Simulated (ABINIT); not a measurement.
Related calculations, starting from SnO2 (Cassiterite).

It takes space group P4_2/mnm (No. 136, tetragonal). The conventional cell has a = 4.738 Å, b = 4.738 Å, c = 3.187 Å, α = 90.00°, β = 90.00°, γ = 90.00°. Sn has 6 O at 2.05 to 2.06 Å nearest. O has 3 Sn at 2.05 to 2.06 Å nearest. Farther neighbours and most contacts between anions are not listed.

```cif
data_structure
_symmetry_space_group_name_H-M 'P 1'
_symmetry_Int_Tables_number 1
_cell_length_a 4.7380
_cell_length_b 4.7380
_cell_length_c 3.1865
_cell_angle_alpha 90.000
_cell_angle_beta 90.000
_cell_angle_gamma 90.000
_cell_volume 71.53
loop_
_atom_site_label
_atom_site_type_symbol
_atom_site_fract_x
_atom_site_fract_y
_atom_site_fract_z
_atom_site_occupancy
Sn1 Sn 0.00000 0.00000 0.00000 1
Sn2 Sn 0.50000 0.50000 0.50000 1
O3 O 0.30710 0.30710 0.00000 1
O4 O 0.19290 0.80710 0.50000 1
O5 O 0.69290 0.69290 0.00000 1
O6 O 0.80710 0.19290 0.50000 1
```

The cell and positions come from the Crystallography Open Database and are kept as given unless a step says otherwise.

Binding of the lowest exciton below the direct gap on several meshes. The term is the screened Coulomb energy of one cell of the mesh. Program: ABINIT 10.8.3.

```csv
run,mesh cell's Coulomb term (eV),binding (eV)
8×8×12,0.2342,0.248
6×6×8,0.3248,0.335
4×4×6,0.4684,0.472
4×4×4,0.5362,0.499
```

Fit the values against the mesh cell's Coulomb term by a straight line and predict the withheld run, 8×8×10 (mesh cell's Coulomb term = 0.2489). How good is the prediction?

Least squares: the means are x = 0.3909 and y = 0.388 eV; Σ(x − x̄)(y − ȳ) = 0.04819 and Σ(x − x̄)² = 0.05603, so the slope is 0.86.

binding: 0.052 +0.8600 x eV, with an r.m.s. residual of 0.012 eV. It predicts 0.266 eV; the run gave 0.260 eV, a miss of −0.006 eV, 2 % of the range of the series. The prediction is good.

The binding follows the mesh's own term while the mesh is too coarse to resolve the exciton, and levels off only beyond that, so no converged binding can be read from this line.

Limits: not at the basis limit; no spin-orbit coupling; coarse k mesh.

Measured cost of this study's runs, whether or not they are used above (ABINIT, PBE, SnO2, 6 atoms, cutoff 42 Ha), all on 8 MPI ranks of Arm Neoverse V1, shared host:

| run | k-mesh | bands | empty bands | screening cutoff | wall time |
| --- | --- | --- | --- | --- | --- |
| SCF | 4×4×6 | – | – | – | 37 s |
| states at fixed density | 4×4×4 | 129 | – | – | 80 s |
| BSE | 4×4×4 | 35 | 1 | 3 Ha | 5.9 s |
| states at fixed density | 4×4×6 | 46 | – | – | 19 s |
| BSE | 4×4×6 | 35 | 1 | 3 Ha | 7.1 s |
| states at fixed density | 6×6×8 | 46 | – | – | 41 s |
| BSE | 6×6×8 | 35 | 1 | 3 Ha | 17 s |
| states at fixed density | 8×8×10 | 46 | – | – | 68 s |
| BSE | 8×8×10 | 35 | 1 | 3 Ha | 49 s |
| states at fixed density | 8×8×12 | 46 | – | – | 80 s |
| BSE | 8×8×12 | 35 | 1 | 3 Ha | 67 s |

Each time is that of one step. Some steps read the files of earlier runs, which need not all be listed here.

[Paths, hosts, dates, memory and timing lines, banners, echoed tables and standing remarks are left out of the program output.]

[Logs are printed without paths, hosts, clocks, repeated set-up lines and the standing remarks that a program may print on its own settings, such as how far it seeks lower states.]

[Runs of the session that timed out or met a known fault of the program may be left out.]

[Hosts, paths, dates, database ids (printed as entryN), source tags and the programs' standing remarks are cut or masked in the printed files.]

[G0W0 gaps are taken among the corrected bands and points alone; a level outside them can change the order at an edge.]

[Where the unnamed code stands beside ABINIT at settings called matched, ABINIT's density can come from a denser mesh and the files from another edition; pairs whose starting gaps differed by over 0.03 eV were left out, so agreement reads better than it is.]
